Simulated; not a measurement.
# Cl_P in GaP (F-43m), charge −1

One charge state (−1) of a substitutional impurity in GaP (F-43m), run in a cell of 54 host atoms with 1 P taken out and 1 Cl put in.

Method: plane-wave PAW DFT, r2SCAN and HSE06; relaxation and single points of a defect supercell at fixed charge in a uniform background.

## (1) Set-up

The cell holds 54 atoms: 27 Ga, 26 P and 1 Cl. Its edges and angles: a = 11.565 Å, b = 11.565 Å, c = 11.565 Å, α = 60.0°, β = 60.0°, γ = 60.0°. It derives from GaP (space group F-43m). Nearest the centre at fractional (0.583, 0.583, 0.250): Cl26 at 0.00 Å, Ga33 at 2.36 Å, Ga45 at 2.36 Å, Ga49 at 2.36 Å, Ga51 at 2.36 Å, P8 at 3.85 Å, P20 at 3.85 Å, P10 at 3.85 Å. The cell carries charge −1.

As a file:

```xyz
54
Lattice="0.0000 8.1774 8.1774 8.1774 0.0000 8.1774 8.1774 8.1774 0.0000" Properties=species:S:1:pos:R:3 pbc="T T T"
Ga    0.0000    0.0000    0.0000
P     4.0887    4.0887    4.0887
Ga    2.7258    2.7258    0.0000
P     6.8145    6.8145    4.0887
Ga    5.4517    5.4517    0.0000
P     9.5404    9.5404    4.0887
Ga    2.7258    0.0000    2.7258
P     6.8145    4.0887    6.8145
Ga    5.4516    2.7258    2.7258
P     9.5403    6.8145    6.8145
Ga    8.1774    5.4517    2.7258
P    12.2662    9.5404    6.8145
Ga    5.4517    0.0000    5.4517
P     9.5404    4.0887    9.5404
Ga    8.1774    2.7258    5.4517
P    12.2662    6.8145    9.5404
Ga   10.9033    5.4517    5.4517
P    14.9920    9.5404    9.5404
Ga    0.0000    2.7258    2.7258
P     4.0887    6.8145    6.8145
Ga    2.7258    5.4516    2.7258
P     6.8145    9.5403    6.8145
Ga    5.4517    8.1774    2.7258
P     9.5404   12.2662    6.8145
Ga    2.7258    2.7258    5.4516
Cl    6.8145    6.8145    9.5403
Ga    5.4516    5.4516    5.4516
P     9.5403    9.5403    9.5403
Ga    8.1774    8.1774    5.4516
P    12.2662   12.2662    9.5403
Ga    5.4517    2.7258    8.1774
P     9.5404    6.8145   12.2662
Ga    8.1774    5.4516    8.1774
P    12.2662    9.5403   12.2662
Ga   10.9033    8.1774    8.1774
P    14.9920   12.2662   12.2662
Ga    0.0000    5.4517    5.4517
P     4.0887    9.5404    9.5404
Ga    2.7258    8.1774    5.4517
P     6.8145   12.2662    9.5404
Ga    5.4517   10.9033    5.4517
P     9.5404   14.9920    9.5404
Ga    2.7258    5.4517    8.1774
P     6.8145    9.5404   12.2662
Ga    5.4516    8.1774    8.1774
P     9.5403   12.2662   12.2662
Ga    8.1774   10.9033    8.1774
P    12.2662   14.9920   12.2662
Ga    5.4517    5.4517   10.9033
P     9.5404    9.5404   14.9920
Ga    8.1774    8.1774   10.9033
P    12.2662   12.2662   14.9920
Ga   10.9033   10.9033   10.9033
P    14.9920   14.9920   14.9920
```

The host's dielectric constants go in as inputs: 10.68 for the electrons alone, 12.72 with the ions, computed on the host (DFPT, PBEsol).

The cell's shortest repeat is 11.6 Å.

The run is spin-polarised, with the moment locked to 1 μB.

## (2) Relaxation, r2SCAN

Each atom starts 0.05 Å or so off its site in a random direction: a symmetric start keeps its symmetry, and would miss off-centre moves and Jahn–Teller distortions. Forces are taken on a 2×2×2 shifted mesh. The cell holds 1 electron more than the neutral one, with a uniform background that keeps it neutral on the whole. The electron count is odd, so at least one spin is unpaired; this run locks the moment at 1 μB.

qm1_M1.relax/input.yaml reads:

```yaml
crystal:
  lattice:
    - [0.0, 2.7258125, 2.7258125]
    - [2.7258125, 0.0, 2.7258125]
    - [2.7258125, 2.7258125, 0.0]
  atoms:
    - { symbol: Ga, position: [0.0, 0.0, 0.0] }
    - { symbol: P, position: [0.75, 0.75, 0.75] }
  supercell: [3, 3, 3]
  defects: [{ substitution: { at: 25, symbol: Cl } }]
total_charge: -1
basis:
  ecutwfc: 500
  xc_grid: 2
hamiltonian:
  xc: r2scan
  pseudopotentials: { kind: paw, paw: { folder: soft_1 } }
kpoints:
  mp_grid: { grid: [2, 2, 2], shift: [0.5, 0.5, 0.5] }
magnetization:
  spin_polarized: true
  initial_magnetization: 1
  spin_locking: { lock_magnetization: hard }
scf:
  occupations: { method: fixed }
  max_iter: 60
output:
  forces: true
  charged_corrections:
    epsilon: 10.68
    static_epsilon: 12.72
    defect_position: [0.583333, 0.583333, 0.25]
relax:
  f_tol: 0.02
  max_steps: 60
  random_displacement: { amplitude: 0.05, seed: 7303 }
checkpoint:
  write: "../qm1_M1.relax.run"
  compress: false
  write_wavefunctions: true
  write_every: 100000
```

Command:

```
dft run input.yaml --threads 32 --pin off --max-ram 84787MiB --backend cuda --events-out ev --progress --plain --runs-dir out --max-vram 78GiB
```

Numbers of over 12 decimals in the logs are rounded to 6 here.

Output:

```text
[... repeated set-up lines and file paths are left out, and long positions are rounded to six places ...]
Warning: This run holds its total moment fixed (magnetization.spin_locking.lock_magnetization: hard) and mixes its density by anderson or broyden (scf.mixing.algorithm, typed or taken by auto). [...]
Engine: dft, aarch64-unknown-linux-gnu
Pseudopotentials: kind: paw
Pseudopotential: Ga, paw, valence charge 13, recommended cutoff 500 eV (meta_gga), soft_1/Ga.paw
Pseudopotential: P, paw, valence charge 5, recommended cutoff 500 eV (meta_gga), soft_1/P.paw
Pseudopotential: Cl, paw, valence charge 7, recommended cutoff 500 eV (meta_gga), soft_1/Cl.paw
Functional definition: r2SCAN
  parameter k0 = 0.174
  parameter k1 = 0.065
  parameter a1 = 4.9479
  exchange = r2scan_x(k0 = k0, k1 = k1, a1 = a1)
  correlation = r2scan_c
[...]
Crystal: 54 atoms, lattice volume = 1093.658 Å³
Basis set: ecut = 500 eV, 27725 PW (Γ), exchange–correlation on 180×180×180 points (8 copies of the dense FFT grid, shifted against one another)
Bands: 299, of which v1, the nominal top of the filled ones, is band 245 counted from 1 (244 counted from 0)
Symmetry: 1 space group operations
k-points: 4 of 8 (time reversal used)
Non-local potential: Ga, projectors of the file, l = 0: 2, l = 1: 2, l = 2: 3, l = 3: 1
Non-local potential: P, projectors of the file, l = 0: 2, l = 1: 2, l = 2: 1
Non-local potential: Cl, projectors of the file, l = 0: 2, l = 1: 2, l = 2: 1
PAW form: soft (Blöchl's): semilocal exchange-correlation on the pseudo side does not see the compensation charge
PAW frozen core: Ga, regenerated for the run's functional (the file was generated under x = pbe(κ = 0.804, μ = 0.219515), c = pbe(β = 0.066725))
PAW frozen core: P, regenerated for the run's functional (the file was generated under x = pbe(κ = 0.804, μ = 0.219515), c = pbe(β = 0.066725))
PAW frozen core: Cl, regenerated for the run's functional (the file was generated under x = pbe(κ = 0.804, μ = 0.219515), c = pbe(β = 0.066725))
PAW one-centre angular grid: Ga, 590 points (default); XC on 160 Gauss nodes
PAW one-centre angular grid: P, 302 points (default); XC on 160 Gauss nodes
PAW one-centre angular grid: Cl, 302 points (default); XC on 160 Gauss nodes
Initial density: superposition of atomic densities (chi_scale 0.1, normalization cell, long waves kept (reshape's long-wave potential 0.41 eV rms))
Starting moments: Σ|m| = 1 μB on 54 of 54 sites
Initial wavefunctions: pseudopotential atomic-orbital guess
[...]
Functional: x = r2scan, c = r2scan; τ floored in thin density (d = 2e-4 eV/Å³)
SCF iter   1: F=—  HF=-123184.688824 eV  |Δ(HF+E_count)|=         —  Δρ=2.70e-2 (↑2.61e-2 ↓2.70e-2)  dr2=6.69e1  dr2_τ=2.20e-1  dr2_m=2.16e-2  M=1.000 μB ∫|m|=1.024 μB  Hψ=8924
preconditioner: auto → Resta (q_TF=auto, 2.386 Å⁻¹)  ε∞=4.1  [insulator: Δε(μ)=0.007 eV  Ē_g=14.092 eV  n_scr=258 (ndim 8)  ℏωp=24.8 eV  f_vac=0.000  ε∞_Penn≈4.1]
spin=Collinear: Resta preconditioning applied to the charge; magnetization (m = ρ↑ − ρ↓) channel mixes plain (no charge-response kernel on spin).
SCF iter   2: F=—  HF=-123176.701651 eV  |Δ(HF+E_count)|=    7.99e0  Δρ=1.87e-2 (↑1.87e-2 ↓1.87e-2)  dr2=2.25e1  dr2_τ=3.34e-2  dr2_m=3.01e-3  M=1.000 μB ∫|m|=1.052 μB  Hψ=4656  κ⁻¹=1.0e0(r=1)
[...]
SCF iter  12: F=-123174.870733 eV  HF=-123174.870730 eV  |Δ(HF+E_count)|=   1.67e-6  Δρ=7.98e-6 (↑7.98e-6 ↓7.98e-6)  dr2=1.70e-6  dr2_τ=2.52e-8  dr2_m=4.29e-8  M=1.000 μB ∫|m|=1.077 μB  Hψ=7006
SCF 1 converged in 12 iterations: F = -123174.870733 eV  dr2 = 1.70e-6
  greatest PAW one-centre occupation: 0.994 electrons in one spin orbital (limit 2), on the Ga atom at site 50 (counted from 0), in its partial waves of l = 2
relax step   1: F+E_penalty+E_count = -123174.87073293 eV  Δ(F+E_penalty+E_count) = +0.000e0 eV  max|allowed force component| = 1.198e0 eV/Å  Δτ_max = 0.0000 Å  (12 SCF iters, dr2 threshold 1.00e-5 eV, accepted)
[...]
Starting moments: Σ|m| = 1 μB on 54 of 54 sites; this step starts from the density that it was given
[...]
SCF 2 converged in 8 iterations: F = -123175.993051 eV  dr2 = 1.56e-5
[...]
SCF 3 converged in 9 iterations: F = -123176.246926 eV  dr2 = 2.22e-6
[...]
SCF 4 converged in 8 iterations: F = -123176.326244 eV  dr2 = 7.57e-6
[...]
SCF 5 converged in 11 iterations: F = -123176.325981 eV  dr2 = 1.53e-7
[...]
SCF 6 converged in 12 iterations: F = -123176.335848 eV  dr2 = 3.31e-9
[...]
SCF 7 converged in 9 iterations: F = -123176.339578 eV  dr2 = 1.06e-7
[...]
SCF 8 converged in 8 iterations: F = -123176.340582 eV  dr2 = 3.66e-8
[...]
SCF iter   2: F=-123176.340582 eV  HF=-123176.340582 eV  |Δ(HF+E_count)|=   2.02e-8  Δρ=6.78e-7 (↑6.63e-7 ↓6.78e-7)  dr2=2.03e-8  dr2_τ=6.78e-11  dr2_m=3.96e-11  M=1.000 μB ∫|m|=1.149 μB  Hψ=5016
SCF 9 converged in 2 iterations: F = -123176.340582 eV  dr2 = 2.03e-8
[...]
NSCF: frozen V_eff on 4 k-points
the band table was solved once a step of the walk had ended and its energy, with any forces and stress, was formed, with the checks that follow a solve (8581 applications of the Hamiltonian). They found nothing against the state; [...]
SCF converged after 2 iterations
Stability not checked: this state was not tested for a lower state beside it, because the mixer in use, unlike msr1, does not test its closes by its own steps (another_mixer; see scf.mixing.algorithm and scf.lower_state_search)
Magnetization: 1.0000 μB (245.0000 up, 244.0000 down)
Absolute magnetization: 1.1254 μB (∫|ρ↑−ρ↓|, with the PAW one-centre terms)
Spin contamination: 0.0195 ħ² per cell (⟨S²⟩ above its minimum at these occupations)
Per-site moments (μB) at R_I (Å): [(0.00122306, 0.972109), (0.00125322, 0.973551), (0.000687459, 0.973921), [... 6 left out ...]
Free energy (F): -123176.340582 eV
Harris-Foulkes:  -123176.340582 eV  (|F-HF|=2.18e-8)
Internal energy: -123176.340582 eV  (E = F + TS)
E sigma→0 (E₀):  -123176.340582 eV
Fermi energy:    8.755071 (↑ 8.755071, ↓ 8.704523) eV
--- Per-component energies (eV) ---
  E_band       = -1846.725590
  E_kinetic    = 4961.518756
  E_local      = -45418.287149  (includes V_loc(G=0)·N_el)
  E_nonlocal   = -1597.735893
  E_hartree    = 27525.894481
  E_xc         = -3440.571203
  E_vxc        = -3401.910489  (∫ρ·V_xc dr)
  E_paw        = -69566.536437  (= ΣΔE_a)
  E_vpaw       = -11605.975433  (= ΣTr[D̂ρ^β])
  E_aug_tail   = 0.000853  (compensation charges beyond the density's cutoff)
  E_vtau       = 163.874181  (kinetic-family band-sum trace: ∫τ·v_τ [+ j·A + Jᵃ·Aᵃ] dr)
  E_ewald      = -35620.492921
  E_core_change = -20.131069  (= ΣΔE_core)
  E_smearing   = -0.000000  (= −TS)
  E_closure    = -0.000000  (closes the sum)
  E_deformation_potential = -13.439342  (in the stress; not in F)
  Σ components = -123176.340582   (vs F -123176.340582, Δ=0.00e0)
--- Forces (eV/Å), atoms counted from 1 ---
  atom   1  Ga     0.00006593     0.00204917     0.00009845
  atom   2  P     -0.00010992     0.00111612    -0.00187336
  [... 4 atoms left out ...]
  [... 48 more lines of this table ...]
  max |Σ_I F_I| component: 7.78e-4 eV/Å
--- Charged-cell corrections in eV (Makov–Payne, q = -1.000 e, ε = 12.720) ---
  F (periodic)     = -123176.340582  (uncorrected; the corrections below are reported, never added to it)
  E_corr1          = +0.158677  (monopole, q²α_M/2εL)
  F Makov-Payne    = -123176.181905  (F + E_corr1; no measured alignment; for a localised charge, not one spread in a band: unchecked)
  no potential alignment in this run, which stands beside a crystal: run the host's input off dft write-host-input, and read the two finished runs by dft place-levels (neither reads a slab, a wire or a sheet, whose cell leaves a vacuum)
--- Band table (eV; the first three rows and the last of 8) ---
  k-point 0 ↑: bands = ["-10.2660", "-8.3227", "-8.3225", "-8.3133", "-8.3132", "-8.3096", "-8.3025", "-8.3024", "-8.2970", "-8.2591", [... rest cut ...]
  k-point 1 ↑: bands = ["-10.2660", "-8.3218", "-8.3201", "-8.3142", "-8.3128", "-8.3107", "-8.3041", "-8.3020", "-8.2960", "-8.2666", [... rest cut ...]
--- Relaxed structure (8 steps of the walk, 7 accepted, 0 SCFs on fresh bases) ---
  F+E_penalty+E_count = -123176.34058160 eV   max|allowed force component| = 3.988e-3 eV/Å
  atoms:
    - { symbol: Ga, position: [4.8198605027383244e-5, -0.000254, 0.002055] }
    - { symbol: P, position: [0.249811, 0.249501, 0.251305] }
    [... 4 atoms left out ...]
  [... 48 more lines of this table ...]
```

Run time: 30 s. Hardware: 1 × NVIDIA GB200 with 32 threads of Arm Neoverse V2, shared host; peak memory 5.1 GiB.

Relaxation path:

| step | energy less that of the first step (eV) | largest force component (eV/Å) |
| --- | --- | --- |
| 1 | 0.0000 | 1.1978 |
| 2 | -1.1223 | 0.5630 |
| 3 | -1.3762 | 0.2752 |
| 4 | -1.4555 | 0.0939 |
| 5 | -1.4552 | 0.0895 |
| 6 | -1.4651 | 0.0935 |
| 7 | -1.4688 | 0.0237 |
| 8 | -1.4698 | 0.0040 |

Relaxation step 5 was tried and not accepted.

The atoms that moved most (Å, from the sites as typed, ahead of the random displacement, the mean shift of all atoms taken out):

| atom | dx | dy | dz | length |
| --- | --- | --- | --- | --- |
| Cl26 | -0.327 | -0.327 | -0.327 | 0.567 |
| Ga45 | -0.156 | 0.157 | -0.156 | 0.271 |
| Ga49 | -0.156 | -0.156 | 0.156 | 0.271 |
| Ga33 | 0.156 | -0.156 | -0.156 | 0.270 |
| Ga9 | 0.033 | 0.008 | 0.028 | 0.044 |
| Ga37 | 0.028 | 0.033 | 0.008 | 0.044 |
| Ga21 | 0.008 | 0.033 | 0.028 | 0.044 |
| Ga13 | 0.033 | 0.028 | 0.008 | 0.044 |

The largest force component ends at 0.0040 eV/Å, within the tolerance of 0.02 eV/Å. The energy fell by 1.47 eV, counted from the randomly displaced start.

Neighbours of Cl26 at the end:

| atom | distance (Å) |
| --- | --- |
| Ga33 | 2.500 |
| Ga49 | 2.500 |
| Ga45 | 2.501 |
| Ga51 | 2.918 |
| P8 | 3.447 |
| P30 | 3.447 |
| P20 | 3.447 |
| P36 | 3.906 |
| P48 | 3.906 |
| P22 | 3.906 |
| P10 | 3.906 |
| P38 | 3.906 |
| P14 | 3.906 |

## (3) Single point on the relaxed structure

This run also reports how far each state near the gap is spread, and the spin density at the nuclei.

qm1_M1.semi/input.yaml reads:

```yaml
crystal:
  checkpoint: "../qm1_M1.relax.run"
  host: checkpoint
total_charge: -1
basis:
  ecutwfc: 500
  xc_grid: 2
hamiltonian:
  xc: r2scan
  pseudopotentials: { kind: paw, paw: { folder: soft_1 } }
kpoints:
  mp_grid: { grid: [2, 2, 2], shift: [0.5, 0.5, 0.5] }
magnetization:
  spin_polarized: true
  initial_magnetization: 1
  spin_locking: { lock_magnetization: hard }
scf:
  occupations: { method: fixed }
  max_iter: 60
output:
  forces: true
  charged_corrections:
    epsilon: 10.68
    static_epsilon: 12.72
    defect_position: [0.583333, 0.583333, 0.25]
  eigenvalues: true
  eigenstates: { localisation: true }
  efg: {}
checkpoint:
  read: "../qm1_M1.relax.run"
  write: "../qm1_M1.semi.run"
  compress: false
  write_wavefunctions: false
  write_every: 100000
```

Output:

```text
[...]
crystal.checkpoint: the structure is that of <dir>, a `relax` run, at its step 8: its result, under r2scan at a charge of -1 e; 54 atoms read, 0 with a starting moment; crystal.structure_sha256 for this input is
[...]
device memory: the entry about to start is reckoned to put 24.9 GiB on a device that reports 157.7 GiB free (of which the cap on the GPU budget leaves the run 78.0 GiB)
GPU FFT provider: cuFFT
GPU libraries: cuBLAS 13.8.1, cuFFT 12.4.0, cuSOLVER 12.3.2
GPU matrix products: emulated (plane waves: as basis.precision tells), large ones in fixed point in workspaces of 1.00 GiB
Crystal: 54 atoms, lattice volume = 1093.658 Å³
Basis set: ecut = 500 eV, 27725 PW (Γ), exchange–correlation on 180×180×180 points (8 copies of the dense FFT grid, shifted against one another)
Bands: 299, of which v1, the nominal top of the filled ones, is band 245 counted from 1 (244 counted from 0)
Symmetry: 1 space group operations
[...]
k-points: 4 of 8 (time reversal used)
[...]
Stability of the state it starts from, as read at its close in the collinear treatment: not read, because the mixer in use, unlike msr1, does not test its closes by its own steps (another_mixer); its run was given moments
[...]
GPU buffer pool allocated for 729000 grid points (all kernels)
GPU transforms: local potential and band sums: pruned to the plane-wave sphere, on 90×90×90
[...]
SCF iter   1: F=—  HF=-123176.340582 eV  |Δ(HF+E_count)|=         —  Δρ=6.78e-7 (↑6.63e-7 ↓6.78e-7)  dr2=2.03e-8  dr2_τ=6.80e-11  dr2_m=4.03e-11  M=1.000 μB ∫|m|=1.149 μB  Hψ=5927
[...]
SCF iter   2: F=-123176.340582 eV  HF=-123176.340582 eV  |Δ(HF+E_count)|=   1.13e-8  Δρ=5.24e-7 (↑5.17e-7 ↓5.24e-7)  dr2=1.20e-8  dr2_τ=4.05e-11  dr2_m=7.45e-12  M=1.000 μB ∫|m|=1.149 μB  Hψ=4384
SCF 1 converged in 2 iterations: F = -123176.340582 eV  dr2 = 1.20e-8
[...]
this state was not tested for a lower state beside it, because the mixer in use, unlike msr1, does not test its closes by its own steps (another_mixer; see scf.mixing.algorithm and scf.lower_state_search)
SCF converged after 2 iterations
Magnetization: 1.0000 μB (245.0000 up, 244.0000 down)
Absolute magnetization: 1.1254 μB (∫|ρ↑−ρ↓|, with the PAW one-centre terms)
[...]
Per-site moments (μB) at R_I (Å): [(0.00122305, 0.972109), (0.00125319, 0.973551), (0.00068741, 0.973921), [... 6 left out ...]
Free energy (F): -123176.340582 eV
[...]
Internal energy: -123176.340582 eV  (E = F + TS)
E sigma→0 (E₀):  -123176.340582 eV
Fermi energy:    8.755071 (↑ 8.755071, ↓ 8.704523) eV
[...]
--- Forces (eV/Å), atoms counted from 1 ---
  atom   1  Ga     0.00006565     0.00205089     0.00009780
  atom   2  P     -0.00010975     0.00111663    -0.00187231
  [... 4 atoms left out ...]
  [... 48 more lines of this table ...]
  max |Σ_I F_I| component: 7.79e-4 eV/Å
--- PAW observables at the nuclei: V_zz in 10²¹ V/m², potentials from the cell's mean, atoms counted from 1 ---
  [...]
--- Charged-cell corrections in eV (Makov–Payne, q = -1.000 e, ε = 10.680 of the electrons, 12.720 with the ions) ---
[...]
E_corr1          = +0.188986  (monopole, q²α_M/2εL)
  F Makov-Payne    = n/a  (the rows are of the electrons' constant alone; dft place-levels tells what screens the charge)
[...]
--- Band table (eV; the first three rows and the last of 8) ---
[...]
```

It took 7.7 s on 1 × NVIDIA GB200 with 32 threads; peak memory 3.2 GiB.

States next to the filling edge at the first k-point, on the run's own zero (eigenstates.tsv). The participation number counts the atoms that a state is spread over, of 54; bands count from 0.

| spin | band | energy (eV) | occupation | participation | largest share on | share |
| --- | --- | --- | --- | --- | --- | --- |
| down | 238 | 5.899 | 1.00 | 42.1 | P52 | 0.04 |
| down | 239 | 6.097 | 1.00 | 40.8 | P28 | 0.05 |
| down | 240 | 6.098 | 1.00 | 40.8 | P32 | 0.05 |
| down | 241 | 6.638 | 1.00 | 38.4 | P54 | 0.04 |
| down | 242 | 6.638 | 1.00 | 38.4 | P40 | 0.04 |
| down | 243 | 8.347 | 1.00 | 16.8 | Ga33 | 0.10 |
| down | 244 | 8.898 | 0.00 | 46.4 | P6 | 0.04 |
| down | 245 | 8.975 | 0.00 | 52.5 | Ga45 | 0.03 |
| down | 246 | 8.975 | 0.00 | 52.5 | Ga33 | 0.03 |
| down | 247 | 8.992 | 0.00 | 29.7 | Ga51 | 0.12 |
| down | 248 | 9.245 | 0.00 | 41.3 | Ga51 | 0.06 |
| up | 239 | 6.079 | 1.00 | 41.6 | P52 | 0.04 |
| up | 240 | 6.079 | 1.00 | 41.6 | P52 | 0.04 |
| up | 241 | 6.623 | 1.00 | 38.7 | P54 | 0.04 |
| up | 242 | 6.623 | 1.00 | 38.7 | P40 | 0.04 |
| up | 243 | 8.024 | 1.00 | 9.6 | Ga51 | 0.27 |
| up | 244 | 8.687 | 1.00 | 24.2 | Ga51 | 0.10 |
| up | 245 | 8.902 | 0.00 | 46.8 | P6 | 0.04 |
| up | 246 | 8.958 | 0.00 | 52.8 | Ga45 | 0.03 |
| up | 247 | 8.959 | 0.00 | 52.8 | Ga33 | 0.02 |
| up | 248 | 9.168 | 0.00 | 48.4 | P52 | 0.03 |
| up | 249 | 9.279 | 0.00 | 40.6 | Ga31 | 0.04 |

Under r2SCAN at the first k-point of a 2×2×2 shifted mesh, the highest filled state is spin up, spread over 24 of 54 atoms, and the lowest empty one, 0.21 eV above it, is spin down, spread over 46 of 54 atoms.

The largest moments in the atoms' spheres: Ga51 0.15, Cl26 0.05, P28 0.03, P32 0.03, P44 0.03, P20 0.01 μB.

Contact couplings A = (2/3) μ0 ge μB gN μN ρs / (2S h), for each element's most abundant magnetic isotope:

| atom | isotope | distance from the centre (Å) | contact spin density (e/Å³) | A (MHz) |
| --- | --- | --- | --- | --- |
| Ga51 | 69Ga | 2.35 | 15.8 | 2524.4 |
| Ga15 | 69Ga | 5.94 | 0.863 | 137.6 |
| Ga53 | 69Ga | 5.94 | 0.863 | 137.5 |
| Ga39 | 69Ga | 5.94 | 0.863 | 137.5 |
| P32 | 31P | 3.86 | 0.510 | 137.0 |
| P28 | 31P | 3.87 | 0.510 | 137.0 |
| P44 | 31P | 3.86 | 0.510 | 136.9 |
| P30 | 31P | 3.89 | 0.346 | 92.8 |
| P20 | 31P | 3.90 | 0.346 | 92.8 |
| P8 | 31P | 3.90 | 0.346 | 92.7 |

(Continued in part 2 of 2.)

[Logs are printed without paths, hosts, clocks, repeated set-up lines and the standing remarks that a program may print on its own settings, such as how far it seeks lower states.]

[Hosts, paths, dates, database ids (printed as entryN), source tags and the programs' standing remarks are cut or masked in the printed files.]

[A defect's name tells the site on which it was built; relaxed atoms can leave that site.]

[For some hosts the program warned that the k-mesh of the response run may be too coarse for force constants and the static dielectric constant; such warnings are not shown here.]
